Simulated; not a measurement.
# Charge state +1 of Cd_Li in LiNbF6 (R-3), part 2 of 2

One charge state (+1) of a substitutional impurity in LiNbF6 (R-3), run in a cell of 64 host atoms with 1 Li taken out and 1 Cd put in.

Plane-wave PAW DFT, PBEsol; relaxation and single points of a defect supercell at fixed charge in a uniform background.

So far: Set-up; Relaxing the atoms, PBEsol.

## Step 3: Levels and charges at this geometry

Level of this step: plane-wave PAW DFT, PBEsol; single point of a charged defect supercell on the structure relaxed with PBEsol.

Defect states can disperse in a cell of this size, so the energy is taken again at a 2×2×2 shifted mesh, on the relaxed structure. This run also reports how far each state near the gap is spread.

The sampling is now a 2×2×2 shifted mesh.

The input, qp1.point/input.yaml:

```yaml
crystal:
  checkpoint: "../qp1.relax.run"
  host: checkpoint
total_charge: 1
basis:
  ecutwfc: 420
  xc_grid: 2
hamiltonian:
  xc: pbesol
kpoints:
  mp_grid: { grid: [2, 2, 2], shift: [0.5, 0.5, 0.5] }
scf:
  occupations: { method: fermi_dirac, width: 0.01 }
  max_iter: 100
output:
  forces: true
  eigenvalues: true
  charged_corrections:
    epsilon: 2.11
    static_epsilon: 6.37
    defect_position: [0.25, 0.25, 0.75]
  eigenstates: { localisation: true }
  populations: true
  band_densities: [{ bands: [v1, v1] }, { bands: [c1, c1] }]
  write_density: true
  write_potential: true
  volumetric_format: npy
checkpoint:
  read: "../qp1.relax.run"
  write: "../qp1.point.run"
  compress: false
  write_wavefunctions: false
  write_every: 100000
```

On the command line:

```bash
$ dft run input.yaml --threads 4 --pin off --max-ram 7536MiB --backend cpu --events-out ev --progress --plain --runs-dir out
```

Numbers of over 12 decimals in the logs are rounded to 6 here.

The log of the run:

```text
[...]
crystal.checkpoint: the structure is that of <dir>, a `relax` run, at its step 9: its result, under pbesol at a charge of 1 e; 64 atoms read, 0 with a starting moment; crystal.structure_sha256 for this input is
[...]
Crystal: 64 atoms, lattice volume = 972.017 Å³
Basis set: ecut = 420 eV, 18907 PW (Γ), exchange–correlation on 150×150×150 points (8 copies of the dense FFT grid, shifted against one another)
Bands: 304, of which v1, the nominal top of the filled ones, is band 240 counted from 1 (239 counted from 0)
Symmetry: 1 space group operations
[...]
k-points: 4 of 8 (time reversal used)
[...]
Stability of the state it starts from, as read at its close in the unpolarized treatment: not read negative (Ritz values of 1 − χ₀K, real part plus size of imaginary part, from 1.1 to 1.8, by its mixing steps under no symmetry)
[...]
iter 1 solved again at ethr=5.26e-8 eV; its pass at ethr=3.10e-3 eV (dr2=2.52e-4 eV) is discarded
[...]
SCF iter   5: F=-84057.922915 eV  HF=-84057.922915 eV  |F-HF|=1.18e-8  |Δ(HF+E_count)|=   4.59e-8  Δρ=3.30e-6  dr2=8.83e-8  ethr=2.08e-11  ⟨swp⟩=9.0  Hψ=7377  notcnv=0
SCF 1 converged in 5 iterations: F = -84057.922915 eV  dr2 = 8.83e-8
[...]
SCF converged after 5 iterations
Free energy (F): -84057.922915 eV
[...]
Internal energy: -84057.922915 eV  (E = F + TS)
E sigma→0 (E₀):  -84057.922915 eV
Fermi energy:    2.006466 eV
[...]
--- Forces (eV/Å), atoms counted from 1 ---
  atom   1  Li     0.00074569     0.00004322     0.00014932
  atom   2  Nb    -0.00236605     0.00671684     0.00024571
  [... 6 atoms left out ...]
  atom   9  Cd     0.00119193    -0.00073656     0.00123126
  [... 1 atom left out ...]
  atom  11  F      0.00055345    -0.00245519     0.00036170
  atom  12  F     -0.00270442     0.00027890     0.00055173
  atom  13  F      0.00048080     0.00242713     0.00106563
  atom  14  F     -0.00083997     0.00220918    -0.00041548
  atom  15  F      0.00287161    -0.00027048    -0.00081103
  atom  16  F     -0.00073108    -0.00223390    -0.00149801
  [... 1 atom left out ...]
  atom  18  Nb     0.00564500     0.00341256    -0.00154986
  [... 7 atoms left out ...]
  atom  26  Nb     0.00517343    -0.00283372    -0.00207769
  [... 31 atoms left out ...]
  atom  58  Nb     0.00122633    -0.00622251    -0.00068925
  [... 6 atoms left out ...]
  max |Σ_I F_I| component: 4.17e-6 eV/Å
--- Charged-cell corrections in eV (Makov–Payne, q = +1.000 e, ε = 2.110 of the electrons, 6.370 with the ions) ---
[...]
E_corr1          = +0.994919  (monopole, q²α_M/2εL)
  F Makov-Payne    = n/a  (the rows are of the electrons' constant alone; dft place-levels tells what screens the charge)
[...]
--- Band table (eV) ---
[...]
[... further k-points left out ...]
--- Löwdin populations: 64 sites ---
  site symbol       q [e]
     0     Li      2.2377
     1     Nb     11.0525
  [... 6 atoms left out ...]
     8     Cd     18.3851
  [... 1 atom left out ...]
    10      F      7.4688
    11      F      7.4688
    12      F      7.4688
    13      F      7.4688
    14      F      7.4688
    15      F      7.4687
  [... 1 atom left out ...]
    17     Nb     11.0525
  [... 7 atoms left out ...]
    25     Nb     11.0525
  [... 31 atoms left out ...]
    57     Nb     11.0525
  [... 6 atoms left out ...]
  spilling = 0.004254 (of n_electrons = 480.000000)
--- Band densities, each state counted as filled ---
  window                                       electrons  max residual (eV)  cut levels
  bands: [v1, v1]                               2.000000             1.4e-9           1
  bands: [c1, c1]                               2.000000             1.3e-4           0
```

It took 49 s on 4 threads of Intel Xeon 6975P-C (Granite Rapids), shared host; peak memory 5.2 GiB.

The column dr2 measures how far the density is from self-consistency, as an energy; F and HF (Harris–Foulkes) agree once it is small.

Under PBEsol at a 2×2×2 shifted mesh the largest force component on this structure is 0.01 eV/Å.

From eigenstates.tsv, first k-point; energies on the run's zero. The participation number counts the atoms that a state is spread over, of 64; bands count from 0.

```tsv
spin	band	energy (eV)	occupation	participation	largest share on	share
both	234	-0.782	2.00	12.5	F60	0.11
both	235	-0.782	2.00	12.5	F40	0.11
both	236	-0.780	2.00	14.5	F43	0.08
both	237	-0.645	2.00	20.6	F60	0.08
both	238	-0.645	2.00	22.8	F37	0.07
both	239	-0.645	2.00	23.2	F46	0.06
both	240	4.657	0.00	13.3	Nb26	0.11
both	241	4.669	0.00	13.7	Nb18	0.11
both	242	4.674	0.00	11.6	Nb42	0.16
both	243	4.674	0.00	11.6	Nb2	0.17
both	244	4.706	0.00	10.2	Nb18	0.18
```

Under PBEsol at the first k-point of a 2×2×2 shifted mesh, the highest filled state is spread over 23 of 64 atoms, and the lowest empty one, 5.30 eV above it, is spread over 13 of 64 atoms.

Valence electrons by atom (Löwdin), nearest atoms first, with the excess over far atoms of the same element, which can also hold differences between inequivalent host sites (the log counts sites from 0):

```tsv
atom	distance from the centre (Å)	electrons	excess
Cd9	0.01	18.385	-
F11	2.19	7.469	0.069
F16	2.19	7.469	0.069
F12	2.20	7.469	0.069
F15	2.20	7.469	0.069
F13	2.20	7.469	0.069
F14	2.20	7.469	0.069
Nb26	4.05	11.053	0.000
```

Smooth density of the highest filled band in the ac plane at fractional y = 0.250, through the centre, with atoms of Li and Cd within 0.45 Å of it.

Values in units of 1e-3 Å⁻³, 13 rows by 16 columns, each cell a mean:
```
0.0 0.0 0.0 0.0 0.0 0.0 0.0 0.0 0.1 0.4 1.0 0.4 0.0 0.0 0.0 0.0
0.0 0.0 0.0 0.0 0.0 0.0 0.0 0.1 0.4 0.3 0.3 0.3 0.0 0.0 0.0 0.0
0.0 0.0 0.0 0.0 0.0 0.0 0.0 0.0 0.1 0.1 0.0 0.0 0.0 0.0 0.0 0.0
0.0 0.0 0.0 0.0 0.0 0.0 0.0 0.0 0.0 0.0 0.0 0.0 0.0 0.0 0.0 0.0
0.1 0.0 0.0 0.0 0.0 0.0 0.0 0.0 0.0 0.0 0.0 0.0 0.1 0.1 0.2 0.5
0.1 0.0 0.0 0.0 0.0 0.0 0.0 0.0 0.0 0.0 0.0 0.0 0.2 0.9 0.5 0.1
0.0 0.0 0.0 0.0 0.0 0.0 0.0 0.0 0.0 0.0 0.0 0.0 0.0 0.3 0.3 0.1
0.4 0.3 0.0 0.0 0.1 0.2 0.1 0.1 0.2 0.1 0.0 0.0 0.2 0.4 0.1 0.1
0.8 0.9 0.1 0.0 0.0 0.4 0.2 0.0 0.4 0.3 0.0 0.0 0.2 1.0 0.6 0.1
0.1 0.2 0.1 0.0 0.0 0.0 0.1 0.0 0.0 0.1 0.1 0.0 0.0 0.1 0.2 0.0
0.0 0.1 0.3 0.1 0.0 0.0 0.7 0.9 0.1 0.4 1.0 0.3 0.0 0.0 0.2 0.3
0.2 0.1 0.3 0.1 0.0 0.0 0.3 0.8 0.3 0.1 0.6 0.5 0.0 0.0 0.1 0.3
0.0 0.0 0.0 0.0 0.0 0.0 0.0 0.0 0.0 0.2 0.2 0.1 0.0 0.0 0.0 0.0
```
Columns run along a (11.1 Å), rows up along c (11.1 Å). Atoms in or near the plane, at fractional coordinates: Li at (0.25, 0.25), Cd at (0.25, 0.75), Li at (0.75, 0.25), Li at (0.75, 0.75).

Smooth density of the lowest empty band in the ac plane at fractional y = 0.250, through the centre, with atoms of Li and Cd within 0.45 Å of it.

Ten steps, logarithmic in the rise over the least value, from '_' (-0.03 × 1e-3 Å⁻³) to '@' (7.19 × 1e-3 Å⁻³), each cell a mean:
```
::::::::::::::::::::..____________________________............
==------========----::..........________________....__......--
++++====********++++==--......::::........____........__....--
++++--==**##########**==--::::--==--__......__....::::......--
--==--==####******####**==--::::--==--........__..::::::....::
::----++####**@@@@**##**++--::::::--::................::::::::
::::--++**######@@****##++----::::::::::::::..__........------
--::::==++**####****####==--++==::......::::....__....__::====
--::..::==++****######**==--++**--....__::::....__....::__::--
........::--====++++**++==--==++--......__......____..__..__..
____........::------------::::--::..........__________________
__________....::::..........................__________________
________......::::::..______....::::........__________________
________....::::----::....__....::::::::::::..________________
____..__....::::::----::______..::--::::::::....______________
____....__................______..........::....______________
____........__..........____________..........____......______
____................::....__________......................____
______......::::............________..........__..::......____
__________..........__....______________....____..::......____
..____..::::::........____..__________________....::::..::::..
....____..::----::::....________________________..::::::::----
::..__......::::::......________________________....::::::::::
......__......::::....______________________________........::
```
Columns run along a (11.1 Å), rows up along c (11.1 Å). Atoms in or near the plane, at fractional coordinates: Li at (0.25, 0.25), Cd at (0.25, 0.75), Li at (0.75, 0.25), Li at (0.75, 0.75).

Electrostatic potential energy in the ac plane at fractional y = 0.250, through the centre, with atoms of Li and Cd within 0.45 Å of it. With pseudopotentials it is smooth inside the atoms' cores, unlike the true potential.

Values in eV, 13 rows by 16 columns, each cell a mean:
```
  8   8   7   8   8   8   8   9   9   9   9   9   9   9   9   9
  7   6   2  -1   4   7   8   9   9   8   7   6   8   9   9   8
  8   6  -7 -20 -15   0   7   9   9   8   4 -11  -5   6   9   9
  9   8   1 -16 -20 -13   5   8   9   9   7  -6 -17   0   8   9
  9   8   7   3  -6  -4   4   7   8   9   9   7   4   5   8   8
  9   8   8   8   7   6   7   8   8   9   9   9   9   8   9   9
  9   9   9   9   9   8   8   9   9   9   9   9   9   9   9   9
  9   9   8   8   9   9   9   9   9   9   8   8   9   9   9   9
  9   8   5   0   4   8   9   9   9   8   5   0   4   8   9   9
  9   9   5 -14 -16   3   8   9   9   9   5 -14 -16   3   8   9
  9   9   8   3  -7   2   8   9   9   9   8   3  -7   1   7   9
  9   9   9   8   7   7   8   9   9   9   9   9   8   7   8   9
  9   8   8   9   9   9   9   9   9   9   9   9   9   9   9   9
```
Columns run along a (11.1 Å; values clipped at the 3rd and 97th percentile), rows up along c (11.1 Å). Atoms in or near the plane, at fractional coordinates: Li at (0.25, 0.25), Cd at (0.25, 0.75), Li at (0.75, 0.25), Li at (0.75, 0.75).

## Step 4: One more run at this charge

The same structure is run with another model, to see what that does to the forces and levels; the change is named below.

The input, qp1.try0/input.yaml:

```yaml
crystal:
  lattice:
    - [5.55828316, 3.20907631, 9.08242326]
    - [-5.55828316, 3.20907631, 9.08242326]
    - [0.0, -6.41815253, 9.08242329]
  atoms:
    - { symbol: Li, position: [0.25043625, 0.2493139, 0.25016993] }
    - { symbol: Nb, position: [-0.00746294, -0.00789626, 0.00776379] }
[... 6 atom lines left out ...]
    - { symbol: Cd, position: [0.25047535, 0.24929359, 0.75017811] }
[... 1 atom line left out ...]
    - { symbol: F, position: [0.11542183, 0.42611019, 0.84694746] }
    - { symbol: F, position: [0.42746745, 0.34587654, 0.61501487] }
    - { symbol: F, position: [0.34720655, 0.11378454, 0.92705268] }
    - { symbol: F, position: [0.38558025, 0.07251854, 0.65335103] }
    - { symbol: F, position: [0.0735001, 0.15269716, 0.88536375] }
    - { symbol: F, position: [0.15373594, 0.38476959, 0.57334054] }
[... 1 atom line left out ...]
    - { symbol: Nb, position: [-0.00714184, 0.50722554, 0.00742258] }
[... 7 atom lines left out ...]
    - { symbol: Nb, position: [-0.00674157, 0.50698056, 0.49223392] }
[... 15 atom lines left out ...]
    - { symbol: Nb, position: [0.50810145, -0.00862327, 0.49289778] }
[... 15 atom lines left out ...]
    - { symbol: Nb, position: [0.50847042, 0.50644022, 0.49259907] }
[... 5 atom lines left out ...]
    - { symbol: F, position: [0.64253396, 0.86025077, 0.5982735] }
  host:
    repeats: [2, 2, 2]
    atoms:
      - { symbol: Li, position: [0.5, 0.5, 0.5] }
      - { symbol: Nb, position: [0.0, 0.0, 0.0] }
      # ... 6 more atoms of the perfect host
total_charge: 1
basis:
  ecutwfc: 420
  xc_grid: 2
hamiltonian:
  xc: pbesol
  hubbard: { sites: [{ species: Nb, l: d, u_eff: 2.0 }], double_counting: fll }
  dispersion: d4
kpoints:
  mp_grid: { grid: [1, 1, 1], shift: [0.25, 0.25, 0.25] }
scf:
  occupations: { method: fixed }
  initial_density: { chi_scale: 0.0 }
  max_iter: 100
output:
  forces: true
  eigenvalues: true
  charged_corrections:
    epsilon: 2.11
    static_epsilon: 6.37
    defect_position: [0.25, 0.25, 0.75]
```

The log of the run:

```text
[...]
Li: projections on atomic orbitals take those of the free atom 1s2 2s1, of charge +0.00 (hamiltonian.pseudopotentials.projection_atoms); the dataset's partial waves leave at most 8.9e-11 of an orbital's norm unspanned inside its sphere
Nb: projections on atomic orbitals take those of the free atom [Ar 3d10] 4s2 4p6 4d4 5s1, of charge +0.00 (hamiltonian.pseudopotentials.projection_atoms); the dataset's partial waves leave at most 4.9e-6 of an orbital's norm unspanned inside its sphere
F: projections on atomic orbitals take those of the free atom [He] 2s2 2p5, of charge +0.00 (hamiltonian.pseudopotentials.projection_atoms); the dataset's partial waves leave at most 1.6e-8 of an orbital's norm unspanned inside its sphere
Cd: projections on atomic orbitals take those of the free atom [Ar 3d10] 4s2 4p6 4d10 5s2, of charge +0.00 (hamiltonian.pseudopotentials.projection_atoms); the dataset's partial waves leave at most 1.3e-5 of an orbital's norm unspanned inside its sphere
[...]
Crystal: 64 atoms, lattice volume = 972.017 Å³
Basis set: ecut = 420 eV, 18907 PW (Γ), exchange–correlation on 150×150×150 points (8 copies of the dense FFT grid, shifted against one another)
Bands: 304, of which v1, the nominal top of the filled ones, is band 240 counted from 1 (239 counted from 0)
Symmetry: 1 space group operations
[...]
k-points: 1
[...]
SCF iter   1: F=—  HF=-84108.806661 eV  |F-HF|=—  |Δ(HF+E_count)|=         —  Δρ=1.39e-1  dr2=2.18e2  ethr=3.10e-3  ⟨swp⟩=4.0  Hψ=912  notcnv=0  defer=56
[...]
SCF iter  12: F=-84044.616919 eV  HF=-84044.616919 eV  |F-HF|=1.41e-8  |Δ(HF+E_count)|=   2.94e-7  Δρ=1.93e-6  dr2=2.80e-8  ethr=2.08e-11  ⟨swp⟩=13.0  Hψ=1495  notcnv=0
SCF 1 converged in 12 iterations: F = -84044.616919 eV  dr2 = 2.80e-8
[...]
SCF converged after 12 iterations
Free energy (F): -84044.616919 eV
[...]
Internal energy: -84044.616919 eV  (E = F + TS)
E sigma→0 (E₀):  -84044.616919 eV
Fermi energy:    -0.585114 eV
[...]
--- Forces (eV/Å), atoms counted from 1 ---
  atom   1  Li     0.00074125     0.00004084     0.00015195
  atom   2  Nb     0.00202190    -0.00642217    -0.00514613
  [... 6 atoms left out ...]
  atom   9  Cd     0.00119355    -0.00073074     0.00122879
  [... 1 atom left out ...]
  atom  11  F      0.03310510     0.03223030    -0.03152642
  atom  12  F      0.01109824    -0.04522949    -0.03138572
  atom  13  F     -0.04578017     0.01322161    -0.03094966
  atom  14  F     -0.03339294    -0.03246796     0.03148563
  atom  15  F     -0.01094174     0.04523433     0.03112314
  atom  16  F      0.04553115    -0.01302794     0.03051718
  [... 1 atom left out ...]
  atom  18  Nb    -0.00355209    -0.00696536     0.00377552
  [... 7 atoms left out ...]
  atom  26  Nb    -0.00836578    -0.00011848    -0.00756217
  [... 31 atoms left out ...]
  atom  58  Nb    -0.00319459     0.00691744     0.00467172
  [... 6 atoms left out ...]
  max |Σ_I F_I| component: 5.34e-6 eV/Å
[...]
E_corr1          = +0.994919  (monopole, q²α_M/2εL)
[...]
--- Band table (eV) ---
[...]
Occupation matrices written to <dir>
```

Elapsed: 19 s, on 4 threads; peak memory 2 GiB.

The change under test: hamiltonian.hubbard, scf.initial_density.chi_scale = 0.0 and hamiltonian.dispersion = "d4". Keys that steer the run, such as step limits, occupations and the start, can differ too, as the input shows.

With another functional, other potentials or another cell content the total energies don't compare. The largest force component is 0.048 eV/Å, against 0.002 at the end of the first run.

From the caveats of place-levels on the PBEsol run of this state at a 2×2×2 shifted mesh, each cut to its opening words:

- charge +1: it parts from the run at its places by a charge that spreads by about 4 Å along one vector (1.6 Å or more is wide), by its potential at epsilon 2.11, taken for [...]
- charge +1: its alignment with the host at atomic sites is doubtful: the mean over the far sites moves by -0.5876 eV from their farther parts to their nearer, more than [...]

## Step 5: Outcome

* charge: +1
* total moment: none, the run has no spin polarisation
* energy gained in the first finished relaxation of this state as set up: 2.31 eV, from the randomly displaced start
* largest displacement from the ideal sites: 0.45 Å
* neighbours of Cd9: F 2.20, F 2.20, F 2.20, F 2.20, F 2.20, F 2.20 Å
* move of Cd9 off its site: 0.00 Å
* highest filled state at the first k-point: spread over 23 of 64 atoms
* lowest empty state at the first k-point: 5.30 eV above it, spread over 13 of 64 atoms

What this shows: At charge +1 the cell relaxes by 2.31 eV from its start (a figure that depends in part on that start) in its first finished relaxation; after the last one (PBEsol) atoms stand up to 0.45 Å from the ideal sites; at the first k-point the highest filled state is spread over 23 of 64 atoms and the lowest empty one lies 5.30 eV above it. place-levels (PBEsol) holds charge +1 at 0 μB, and puts (+1/0) at 5.22 eV above the valence top, with a gap of 5.46 eV. The energy fell by 2.306 eV from the randomly displaced start; against the sites as typed, F15 ends farthest off, by 0.45 Å, once the mean shift is taken out. Against a neutral run at the same places, place-levels reads the difference in charge as wide (4.04 Å where it is widest against the cell, wide from 1.57 Å); the carrier so read can be that of either run. Limits: PBEsol makes the gap too small and tends to spread out bound carriers; spin–orbit coupling, which can matter with heavy atoms, is left out.

[Logs are printed without paths, hosts, clocks, repeated set-up lines and the standing remarks that a program may print on its own settings, such as how far it seeks lower states.]

[Hosts, paths, dates, database ids (printed as entryN), source tags and the programs' standing remarks are cut or masked in the printed files.]

[A defect's name tells the site on which it was built; relaxed atoms can leave that site.]

[For some hosts the program warned that the k-mesh of the response run may be too coarse for force constants and the static dielectric constant; such warnings are not shown here.]
